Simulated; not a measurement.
**One crystal, many levels of theory: Ta3N5 (Cmcm)**

Wanted: a ladder of band gaps for Ta3N5 (Cmcm), from density functionals to G0W0.

Program: an electronic-structure code. Level of theory: density functionals, hybrids and G0W0, plane waves, PAW. Results are calculated unless marked as measured.

### Step 1. Set-up

It takes space group Cmcm (No. 63, orthorhombic). Conventional cell: a = 3.886 Å, b = 10.212 Å, c = 10.262 Å, α = 90.00°, β = 90.00°, γ = 90.00°. Ta has 6 N at 2.04 to 2.14 Å nearest. Ta has 6 N at 1.96 to 2.24 Å nearest. N has 4 Ta at 2.06 to 2.22 Å nearest. N has 3 Ta at 1.96 to 2.04 Å nearest. N has 4 Ta at 2.03 to 2.24 Å nearest. Farther neighbours and most contacts between anions are not listed.

As a file:

```cif
data_structure
_symmetry_space_group_name_H-M 'P 1'
_symmetry_Int_Tables_number 1
_cell_length_a 5.4631
_cell_length_b 5.4631
_cell_length_c 10.2624
_cell_angle_alpha 90.000
_cell_angle_beta 90.000
_cell_angle_gamma 138.330
_cell_volume 203.63
loop_
_atom_site_label
_atom_site_type_symbol
_atom_site_fract_x
_atom_site_fract_y
_atom_site_fract_z
_atom_site_occupancy
Ta1 Ta 0.80290 0.19710 0.25000 1
Ta2 Ta 0.19710 0.80290 0.75000 1
Ta3 Ta 0.86545 0.13455 0.55906 1
Ta4 Ta 0.13455 0.86545 0.05906 1
Ta5 Ta 0.13455 0.86545 0.44094 1
Ta6 Ta 0.86545 0.13455 0.94094 1
N7 N 0.23678 0.76322 0.25000 1
N8 N 0.76322 0.23678 0.75000 1
N9 N 0.95299 0.04701 0.11949 1
N10 N 0.04701 0.95299 0.61949 1
N11 N 0.04701 0.95299 0.88051 1
N12 N 0.95299 0.04701 0.38051 1
N13 N 0.69138 0.30862 0.07378 1
N14 N 0.30862 0.69138 0.57378 1
N15 N 0.30862 0.69138 0.92622 1
N16 N 0.69138 0.30862 0.42622 1
```

The cell and positions come from the Crystallography Open Database and are kept as given unless a step says otherwise. Spin-orbit coupling is left out unless a step names it. The default PAW set here is soft_2. Its files were made with PBE.

### Step 2. LDA on the 6×6×2 mesh

This step: DFT, LDA, plane waves, PAW.

File input.yaml:

```yaml
crystal:
  lattice:
    - [1.9431, -5.1059, 0.0]
    - [1.9431, 5.1059, 0.0]
    - [0.0, 0.0, 10.2624]
  atoms:
    - { symbol: Ta, position: [0.8029, 0.1971, 0.25] }
    - { symbol: Ta, position: [0.1971, 0.8029, 0.75] }
    - { symbol: Ta, position: [0.86545, 0.13455, 0.55906] }
    - { symbol: Ta, position: [0.13455, 0.86545, 0.05906] }
    - { symbol: Ta, position: [0.13455, 0.86545, 0.44094] }
    - { symbol: Ta, position: [0.86545, 0.13455, 0.94094] }
    - { symbol: "N", position: [0.23678, 0.76322, 0.25] }
    - { symbol: "N", position: [0.76322, 0.23678, 0.75] }
    - { symbol: "N", position: [0.95299, 0.04701, 0.11949] }
    - { symbol: "N", position: [0.04701, 0.95299, 0.61949] }
    - { symbol: "N", position: [0.04701, 0.95299, 0.88051] }
    - { symbol: "N", position: [0.95299, 0.04701, 0.38051] }
    - { symbol: "N", position: [0.69138, 0.30862, 0.07378] }
    - { symbol: "N", position: [0.30862, 0.69138, 0.57378] }
    - { symbol: "N", position: [0.30862, 0.69138, 0.92622] }
    - { symbol: "N", position: [0.69138, 0.30862, 0.42622] }
kpoints:
  mp_grid: { grid: [6, 6, 2] }
  band_path:
    path:
      - [0.0, 0.0, 0.0]
      - [-0.5, 0.5, 0.0]
      - [-0.2862064298, 0.7137935702, 0.0]
      - [0.2862064298, 0.2862064298, 0.0]
      - [0.0, 0.0, 0.5]
      - [0.2862064298, 0.2862064298, 0.5]
      - [-0.2862064298, 0.7137935702, 0.5]
      - [-0.5, 0.5, 0.5]
      - [0.1431032149, 0.1431032149, 0.0]
      - [-0.25, 0.25, 0.0]
    npoints: 1
hamiltonian:
  xc: lda
scf:
  occupations: { method: fixed }
  n_extra_bands: 9
output:
  forces: true
  stress: true
  eigenvalues: true
```

The run is started by

```console
> dft run input.yaml --threads 3 --pin off --max-ram 64512MiB --backend cuda --events-out ev --progress --plain --runs-dir out --devices 1 --max-vram 24GiB  # rebuilt from the run's record
```

Numbers of over 12 decimals in the logs are rounded to 6 here.

Log:

```text
scf.n_extra_bands = 9 over 64 filled bands (N_el = 128.0): the run solves 73 bands
GPUs: using 1 of 1 available (devices: 1).
Engine: dft, x86_64-unknown-linux-gnu
Pseudopotentials: kind: paw
Pseudopotential: Ta, paw, valence charge 13, recommended cutoff 420 eV (normal), Ta.paw
Pseudopotential: N, paw, valence charge 5, recommended cutoff 420 eV (normal), N.paw
Functional definition: SPW92
  exchange = slater_x
  correlation = pw_c
device memory: the entry about to start is reckoned to put 4.9 GiB on a device that reports 70.1 GiB free (of which the cap on the GPU budget leaves the run 24.0 GiB)
GPU FFT provider: cuFFT
GPU libraries: cuBLAS 13.8.2, cuFFT 12.4.0, cuSOLVER 12.3.4
Crystal: 16 atoms, lattice volume = 203.632 Å³
Basis set: ecut = 420 eV, 3985 PW (Γ)
Bands: 73, of which v1, the nominal top of the filled ones, is band 64 counted from 1 (63 counted from 0)
Symmetry: 8 space group operations
Space group: Cmcm (ITA 63), of the structure as read, at distance tolerance 5.9e-5 Å
k-points: 26 of 72
Non-local potential: Ta, projectors of the file, l = 0: 3, l = 1: 2, l = 2: 2, l = 3: 1
Non-local potential: N, projectors of the file, l = 0: 2, l = 1: 2, l = 2: 1
PAW form: soft (Blöchl's): semilocal exchange-correlation on the pseudo side does not see the compensation charge
PAW frozen core: Ta, regenerated for the run's functional, and the local potential with it (the file was generated under x = pbe(κ = 0.804, μ = 0.219515), c = pbe(β = 0.066725))
PAW frozen core: N, regenerated for the run's functional, and the local potential with it (the file was generated under x = pbe(κ = 0.804, μ = 0.219515), c = pbe(β = 0.066725))
PAW one-centre angular grid: Ta, 590 points (default); XC on 64 Gauss nodes
PAW one-centre angular grid: N, 110 points (default); XC on 64 Gauss nodes
Initial density: superposition of atomic densities (neutral atoms: chi_scale 0, normalization atom), corrected by the library's trained network
Initial wavefunctions: pseudopotential atomic-orbital guess
GPU buffer pool allocated for 115200 grid points (all kernels)
GPU transforms: local potential and band sums: pruned to the plane-wave sphere, on 40×40×72
Functional: x = slater, c = lda
SCF iter   1: F=—  HF=-61852.929080 eV  |F-HF|=—  |Δ(HF+E_count)|=         —  Δρ=1.23e-2  dr2=2.89e-1  ethr=1.77e-3  ⟨swp⟩=5.0  Hψ=6839  notcnv=0  defer=176
preconditioner: auto → Resta (q_TF=auto, 2.525 Å⁻¹)  ε∞=8.5  [insulator: Δε(μ)=1.003 eV  Ē_g=8.473 eV  n_scr=56 (ndim 8)  ℏωp=23.3 eV  f_vac=0.062  ε∞_Penn≈8.5]
SCF iter   2: F=—  HF=-61852.863441 eV  |F-HF|=—  |Δ(HF+E_count)|=   6.56e-2  Δρ=4.41e-3  dr2=1.93e-2  ethr=2.26e-4  ⟨swp⟩=2.0  Hψ=3303  notcnv=0  defer=182
SCF iter   3: F=—  HF=-61852.860153 eV  |F-HF|=—  |Δ(HF+E_count)|=   3.29e-3  Δρ=2.32e-3  dr2=6.83e-3  ethr=1.51e-5  ⟨swp⟩=2.0  Hψ=2472  notcnv=0  defer=182
SCF iter   4: F=—  HF=-61852.858762 eV  |F-HF|=—  |Δ(HF+E_count)|=   1.39e-3  Δρ=3.76e-4  dr2=5.17e-4  ethr=5.34e-6  ⟨swp⟩=2.0  Hψ=2701  notcnv=0  defer=182
SCF iter   5: F=—  HF=-61852.858142 eV  |F-HF|=—  |Δ(HF+E_count)|=   6.20e-4  Δρ=2.20e-4  dr2=1.26e-4  ethr=4.04e-7  ⟨swp⟩=2.0  Hψ=2717  notcnv=0  defer=174
SCF iter   6: F=—  HF=-61852.858142 eV  |F-HF|=—  |Δ(HF+E_count)|=   3.47e-8  Δρ=7.86e-5  dr2=2.74e-5  ethr=9.86e-8  ⟨swp⟩=2.0  Hψ=2422  notcnv=0  defer=141
SCF iter   7: F=—  HF=-61852.858523 eV  |F-HF|=—  |Δ(HF+E_count)|=   3.81e-4  Δρ=2.45e-5  dr2=2.38e-6  ethr=2.14e-8  ⟨swp⟩=2.0  Hψ=2607  notcnv=0  defer=134
SCF iter   8: F=—  HF=-61852.858523 eV  |F-HF|=—  |Δ(HF+E_count)|=   2.88e-7  Δρ=1.14e-5  dr2=3.40e-7  ethr=1.86e-9  ⟨swp⟩=2.0  Hψ=2738  notcnv=0  defer=134
SCF iter   9: F=—  HF=-61852.858523 eV  |F-HF|=—  |Δ(HF+E_count)|=   9.22e-9  Δρ=6.79e-6  dr2=1.08e-7  ethr=7.81e-11  ⟨swp⟩=13.9  Hψ=9392  notcnv=0
SCF iter  10: F=-61852.858523 eV  HF=-61852.858523 eV  |F-HF|=3.78e-10  |Δ(HF+E_count)|=   1.32e-8  Δρ=1.28e-6  dr2=5.07e-9  ethr=7.81e-11  ⟨swp⟩=4.0  Hψ=6196  notcnv=0
SCF 1 converged in 10 iterations: F = -61852.858523 eV  dr2 = 5.07e-9
[...]
device memory: the entry about to start is reckoned to put 3.9 GiB on a device that reports 70.1 GiB free (of which the cap on the GPU budget leaves the run 24.0 GiB)
NSCF: frozen V_eff on 10 k-points
SCF converged after 10 iterations
Free energy (F): -61852.858523 eV
Harris-Foulkes:  -61852.858523 eV  (|F-HF|=3.78e-10)
Internal energy: -61852.858523 eV  (E = F + TS)
E sigma→0 (E₀):  -61852.858523 eV
Fermi energy:    11.591195 eV
--- Per-component energies (eV) ---
  E_band       = -1031.766055
  E_kinetic    = 3488.694554
  E_local      = -7509.364923  (includes V_loc(G=0)·N_el)
  E_nonlocal   = 591.537460
  E_hartree    = 2642.403304
  E_xc         = -1890.709186
  E_vxc        = -1977.762053  (∫ρ·V_xc dr)
  E_paw        = -50074.336754  (= ΣΔE_a)
  E_vpaw       = -909.679788  (= ΣTr[D̂ρ^β])
  E_aug_tail   = 0.001703  (compensation charges beyond the density's cutoff)
  E_ewald      = -9103.438537
  E_core_change = 2.353857  (= ΣΔE_core)
  E_smearing   = -0.000000  (= −TS)
  E_closure    = -0.000000  (closes the sum)
  Σ components = -61852.858523   (vs F -61852.858523, Δ=0.00e0)
--- Forces (eV/Å), atoms counted from 1 ---
  atom   1  Ta    -0.00000000     0.19791261    -0.00000000
  atom   2  Ta     0.00000000    -0.19791261     0.00000000
  atom   3  Ta     0.00000000    -0.12154214     0.04340018
  atom   4  Ta    -0.00000000     0.12154214     0.04340018
  atom   5  Ta    -0.00000000     0.12154214    -0.04340018
  atom   6  Ta     0.00000000    -0.12154214    -0.04340018
  atom   7  N     -0.00000000     0.00110286     0.00000000
  atom   8  N      0.00000000    -0.00110286    -0.00000000
  atom   9  N     -0.00000000    -0.10305987    -0.14741569
  atom  10  N      0.00000000     0.10305987    -0.14741569
  atom  11  N      0.00000000     0.10305987     0.14741569
  atom  12  N     -0.00000000    -0.10305987     0.14741569
  atom  13  N     -0.00000000    -0.09751704    -0.03298811
  atom  14  N      0.00000000     0.09751704    -0.03298811
  atom  15  N      0.00000000     0.09751704     0.03298811
  atom  16  N     -0.00000000    -0.09751704     0.03298811
  max |Σ_I F_I| component: 6.94e-17 eV/Å
--- Stress (GPa, compression-positive) ---
       -6.282176      -0.000000       0.000000
       -0.000000      -5.881767      -0.000000
        0.000000      -0.000000      -5.922574
  P = ⅓ Tr σ = -6.0288 GPa (-60.288 kbar)
--- Band table (eV; the first three rows and the last of 26) ---
  k-point 0: bands = [... 60 lower, 10.7773, 11.0958, 11.3161, 11.5795, 12.9721, 13.2894, 13.6745, 13.9782, ... 5 higher]
  k-point 1: bands = [... 60 lower, 10.8898, 10.8898, 11.0523, 11.0523, 13.1615, 13.1615, 14.0517, 14.0517, ... 5 higher]
  k-point 2: bands = [... 60 lower, 10.7019, 10.9157, 10.9995, 11.4827, 13.5549, 13.7040, 13.8714, 14.2504, ... 5 higher]
  k-point 25: bands = [... 60 lower, 10.4123, 10.4123, 11.0147, 11.0147, 13.1072, 13.1072, 14.2469, 14.2469, ... 5 higher]
```

Run time: 3 s. Hardware: 1 × NVIDIA H100 80GB HBM3 (shared by 3 runs) with 3 threads of AMD EPYC 7R13 (Zen 3), shared host; peak memory 0.96 GiB.

The column dr2 measures how far the density is from self-consistency, as an energy; F and HF (Harris–Foulkes) agree once it is small.

This step gave:

```
pressure             : -6.029 GPa
gap                  : 1.087 eV
valence top at       : k = (0.143, 0.143, 0.000)
conduction bottom at : Y
least direct gap     : 1.364 eV
```

Over mesh and listed points the gap is 1.087 eV, from k = (0.143, 0.143, 0.000) to k = (-0.500, 0.500, 0.000). The least direct gap found is 1.364 eV, at k = (-0.250, 0.250, 0.000). On the 6×6×2 mesh alone the same run gives 1.139 eV, so that mesh misses an edge of LDA: 1.139 − 1.087 = +0.052 eV. The pressure in this cell is -6 GPa; the cell is kept.

### Step 3. PBE on the 6×6×2 mesh

Levels along a band path and on the mesh show where this functional puts the band edges.

This step: DFT, PBE, plane waves, PAW.

input.yaml, as its differences from that of step 2:

```diff
@@ -26,17 +26,11 @@
     path:
-      - [0.0, 0.0, 0.0]
-      - [-0.5, 0.5, 0.0]
-      - [-0.2862064298, 0.7137935702, 0.0]
-      - [0.2862064298, 0.2862064298, 0.0]
-      - [0.0, 0.0, 0.5]
-      - [0.2862064298, 0.2862064298, 0.5]
-      - [-0.2862064298, 0.7137935702, 0.5]
-      - [-0.5, 0.5, 0.5]
-      - [0.1431032149, 0.1431032149, 0.0]
-      - [-0.25, 0.25, 0.0]
-    npoints: 1
+      - [[0.0, 0.0, 0.0], [-0.5, 0.5, 0.0], [-0.2862064298043, 0.7137935701957, 0.0]]
+      - [[0.2862064298043, 0.2862064298043, 0.0], [0.0, 0.0, 0.0], [0.0, 0.0, 0.5], [0.2862064298043, 0.2862064298043, 0.5]]
+      - [[-0.2862064298043, 0.7137935701957, 0.5], [-0.5, 0.5, 0.5], [-0.5, 0.5, 0.0]]
+      - [[0.0, 0.0, 0.0], [-3.93196050982e-18, 0.5, 0.0], [-3.93196050982e-18, 0.5, 0.5], [0.0, 0.0, 0.5], [-0.5, 0.5, 0.5]]
+    npoints: 10
 hamiltonian:
-  xc: lda
+  xc: pbe
 scf:
-  occupations: { method: fixed }
+  occupations: { method: fermi_dirac, width: 0.02 }
   n_extra_bands: 9
@@ -46 +40,5 @@
   eigenvalues: true
+  write_density: true
+  write_potential: true
+  elf: true
+  volumetric_format: npy
```

Log:

```text
[...]
GPUs: using 1 of 1 available (devices: 1).
[...]
GPU FFT provider: cuFFT
GPU libraries: cuBLAS 13.8.2, cuFFT 12.4.0, cuSOLVER 12.3.4
Crystal: 16 atoms, lattice volume = 203.632 Å³
Basis set: ecut = 420 eV, 3985 PW (Γ), exchange–correlation on 80×80×144 points (8 copies of the dense FFT grid, shifted against one another)
Bands: 73, of which v1, the nominal top of the filled ones, is band 64 counted from 1 (63 counted from 0)
Symmetry: 8 space group operations
[...]
k-points: 26 of 72
[...]
GPU buffer pool allocated for 115200 grid points (all kernels)
[...]
SCF iter   1: F=—  HF=-63450.188673 eV  |F-HF|=—  |Δ(HF+E_count)|=         —  Δρ=7.33e-3  dr2=9.53e-2  ethr=1.77e-3  ⟨swp⟩=7.9  Hψ=7810  notcnv=0
[...]
atom   8  N      0.00000000     0.03161957     0.00000000
[...]
atom  13  N     -0.00000000     0.09609501    -0.07697255
  atom  14  N      0.00000000    -0.09609501    -0.07697255
  atom  15  N      0.00000000    -0.09609501     0.07697255
  atom  16  N     -0.00000000     0.09609501     0.07697255
  max |Σ_I F_I| component: 8.33e-17 eV/Å
--- Stress (GPa, compression-positive) ---
        4.602414      -0.000000      -0.000000
       -0.000000       5.653731       0.000000
       -0.000000       0.000000       5.759655
  P = ⅓ Tr σ = 5.3386 GPa (53.386 kbar)
--- Band table (eV; the first three rows and the last of 26) ---
  k-point 0: bands = [... 60 lower, 11.1409, 11.4464, 11.6748, 11.9435, 13.4484, 13.7584, 14.1471, 14.4595, ... 5 higher]
  k-point 1: bands = [... 60 lower, 11.2443, 11.2443, 11.4149, 11.4149, 13.6313, 13.6313, 14.5226, 14.5226, ... 5 higher]
  k-point 2: bands = [... 60 lower, 11.0672, 11.2814, 11.3669, 11.8445, 14.0272, 14.1670, 14.3321, 14.7229, ... 5 higher]
  k-point 25: bands = [... 60 lower, 10.7783, 10.7783, 11.3658, 11.3658, 13.5790, 13.5790, 14.7005, 14.7005, ... 5 higher]
[key lines of the parts left out:]
SCF converged after 8 iterations
Free energy (F): -63450.172006 eV
Fermi energy:    12.590168 eV
```

Elapsed: 14 s, on 1 × NVIDIA H100 80GB HBM3 (shared by 3 runs) with 3 threads; peak memory 1.1 GiB.

Numbers from this step:

| Item | Value |
| --- | --- |
| pressure | 5.339 GPa |
| filled bands | 64 |
| gap | 1.212 eV |
| valence top at | k = (0.143, 0.143, 0.000) |
| conduction bottom at | Y |
| least direct gap | 1.479 eV |

Over mesh and path the gap is 1.212 eV, from k = (0.143, 0.143, 0.000) to k = (-0.500, 0.500, 0.000). The least direct gap found is 1.479 eV, at k = (-0.250, 0.250, 0.000). On the 6×6×2 mesh alone the same run gives 1.262 eV, so that mesh misses an edge of PBE: 1.262 − 1.212 = +0.050 eV. The pressure in this cell is 5 GPa; the cell is kept. PBE against LDA: 1.212 − 1.087 = +0.125 eV, with the same mesh, files and cutoff, and both edges at the same k points.

### Step 4. PBE+SOC on the 6×6×2 mesh

This run has two-component orbitals with spin-orbit coupling.

This step: DFT, PBE with spin-orbit coupling, plane waves, PAW.

input.yaml, the sections that differ from step 3:

```yaml
kpoints:
  mp_grid: { grid: [6, 6, 2] }
  band_path:
    path:
      - [0.0, 0.0, 0.0]
      - [-0.5, 0.5, 0.0]
      - [-0.2862064298, 0.7137935702, 0.0]
      - [0.2862064298, 0.2862064298, 0.0]
      - [0.0, 0.0, 0.5]
      - [0.2862064298, 0.2862064298, 0.5]
      - [-0.2862064298, 0.7137935702, 0.5]
      - [-0.5, 0.5, 0.5]
      - [0.1431032149, 0.1431032149, 0.0]
      - [-0.25, 0.25, 0.0]
    npoints: 1
scf:
  occupations: { method: fermi_dirac, width: 0.02 }
  n_extra_bands: 18
magnetization:
  noncollinear: true
  spin_orbit: true
output:
  forces: true
  stress: true
  eigenvalues: true
# crystal, hamiltonian: as in step 3
```

Log:

```text
[...]
GPUs: using 1 of 1 available (devices: 1).
[...]
non-collinear run that drives no moment, with spin-orbit: no starting moment large enough to seed its density (crystal.atoms[].spin), no starting occupations that ask for one, no magnetisation constraint and no magnetic field, so the semilocal B_xc is pinned to zero
[...]
k-point 1: bands = [... 124 lower, 11.4368, 11.4368, 11.4368, 11.4368, 13.6254, 13.6254, 13.6254, 13.6254, ... 14 higher]
  k-point 2: bands = [... 124 lower, 11.3712, 11.3712, 11.8464, 11.8464, 14.0155, 14.0155, 14.1496, 14.1496, ... 14 higher]
  k-point 25: bands = [... 124 lower, 11.3640, 11.3640, 11.3640, 11.3640, 13.5796, 13.5796, 13.5796, 13.5796, ... 14 higher]
[key lines of the parts left out:]
SCF converged after 12 iterations
Magnetization: |M| = 0.0000 μB,  M = (+0.0000, +0.0000, +0.0000) μB
Free energy (F): -63585.463360 eV
Fermi energy:    12.597091 eV
P = ⅓ Tr σ = 4.9781 GPa (49.781 kbar)
```

The job ended after 9.8 s (1 × NVIDIA H100 80GB HBM3 (shared by 3 runs) with 3 threads; peak memory 1.2 GiB).

This step gave:

- pressure: 4.978 GPa
- gap: 1.224 eV
- valence top at: k = (0.143, 0.143, 0.000)
- conduction bottom at: Y
- least direct gap: 1.473 eV

Over mesh and listed points the gap is 1.224 eV, from k = (0.143, 0.143, 0.000) to k = (-0.500, 0.500, 0.000). The least direct gap found is 1.473 eV, at k = (-0.250, 0.250, 0.000). On the 6×6×2 mesh alone the same run gives 1.258 eV, so that mesh misses an edge of PBE+SOC: 1.258 − 1.224 = +0.034 eV. The pressure in this cell is 5 GPa; the cell is kept. PBE+SOC against PBE: 1.224 − 1.212 = +0.012 eV, with the same mesh, set of files (read in its fully relativistic form for the spin-orbit run) and cutoff, and both edges at the same k points. The spin-orbit run sees mesh and listed points alone, so its gap is an upper bound: the coupling can move an edge off these points, and the change over the zone, its sign included where it is small, is not known.

### Step 5. r2SCAN on the 6×6×2 mesh

r2SCAN is a meta-GGA: it depends on the kinetic-energy density as well as on the density and its gradient.

This step: DFT, r2SCAN, plane waves, PAW.

input.yaml, as its differences from that of step 4:

```diff
@@ -38,9 +38,6 @@
 hamiltonian:
-  xc: pbe
+  xc: r2scan
 scf:
-  occupations: { method: fermi_dirac, width: 0.02 }
-  n_extra_bands: 18
-magnetization:
-  noncollinear: true
-  spin_orbit: true
+  occupations: { method: fixed }
+  n_extra_bands: 9
 output:
@@ -49 +46,5 @@
   eigenvalues: true
+  write_density: true
+  write_potential: true
+  elf: true
+  volumetric_format: npy
```

Log:

```text
[...]
GPUs: using 1 of 1 available (devices: 1).
[...]
GPU FFT provider: cuFFT
GPU libraries: cuBLAS 13.8.2, cuFFT 12.4.0, cuSOLVER 12.3.4
Crystal: 16 atoms, lattice volume = 203.632 Å³
Basis set: ecut = 500 eV, 5109 PW (Γ), exchange–correlation on 160×160×300 points (64 copies of the dense FFT grid, shifted against one another)
[...]
k-point 0: bands = [... 60 lower, 10.8794, 11.1769, 11.4183, 11.7103, 13.5383, 13.8314, 14.2204, 14.5597, ... 5 higher]
  k-point 1: bands = [... 60 lower, 10.9684, 10.9684, 11.1615, 11.1615, 13.7070, 13.7070, 14.6004, 14.6004, ... 5 higher]
  k-point 2: bands = [... 60 lower, 10.7904, 11.0233, 11.1312, 11.6085, 14.1060, 14.2551, 14.4122, 14.8203, ... 5 higher]
  k-point 25: bands = [... 60 lower, 10.5031, 10.5031, 11.1009, 11.1009, 13.6562, 13.6562, 14.7747, 14.7747, ... 5 higher]
[key lines of the parts left out:]
SCF converged after 8 iterations
Free energy (F): -63534.391494 eV
Fermi energy:    11.716261 eV
P = ⅓ Tr σ = 0.9879 GPa (9.879 kbar)
```

Wall time 6.5 s (1 × NVIDIA H100 80GB HBM3 (shared by 3 runs) with 3 threads); peak memory 1.4 GiB; 6.9 s of CPU time.

This step gave:

```yaml
pressure: 0.9879 GPa
gap: 1.545 eV
valence_top_at: k = (0.143, 0.143, 0.000)
conduction_bottom_at: Y
least_direct_gap: 1.805 eV
```

Over mesh and listed points the gap is 1.545 eV, from k = (0.143, 0.143, 0.000) to k = (-0.500, 0.500, 0.000). The least direct gap found is 1.805 eV, at k = (-0.250, 0.250, 0.000). On the 6×6×2 mesh alone the same run gives 1.592 eV, so that mesh misses an edge of r2SCAN: 1.592 − 1.545 = +0.047 eV. r2SCAN against PBE: 1.545 − 1.212 = +0.333 eV. The runs also differ in plane-wave cutoff (420 eV and 500 eV), so how much of this comes from the functional alone is not known.

[end of part 1 of 3]

[Paths, hosts, dates, memory and timing lines, banners, echoed tables and standing remarks are left out of the program output.]

[Logs are printed without paths, hosts, clocks, repeated set-up lines and the standing remarks that a program may print on its own settings, such as how far it seeks lower states.]

[Runs of the session that timed out or met a known fault of the program may be left out.]

[Cells called generated may have been cut or substituted from an entry of the Crystallography Open Database or the Materials Project.]

[Hosts, paths, dates, database ids (printed as entryN), source tags and the programs' standing remarks are cut or masked in the printed files.]

[Where an RPA ε∞ is given, it is that of the G0W0 mesh and is not shown converged in it. Names of k-points follow the symmetry that the program found, which can be lower than the space group named. Band edges on a path are those of the sampled points; other points can move an edge, and change direct to indirect where valleys lie close.]

[Hybrid gaps are those of their k-mesh and are not shown converged in it.]
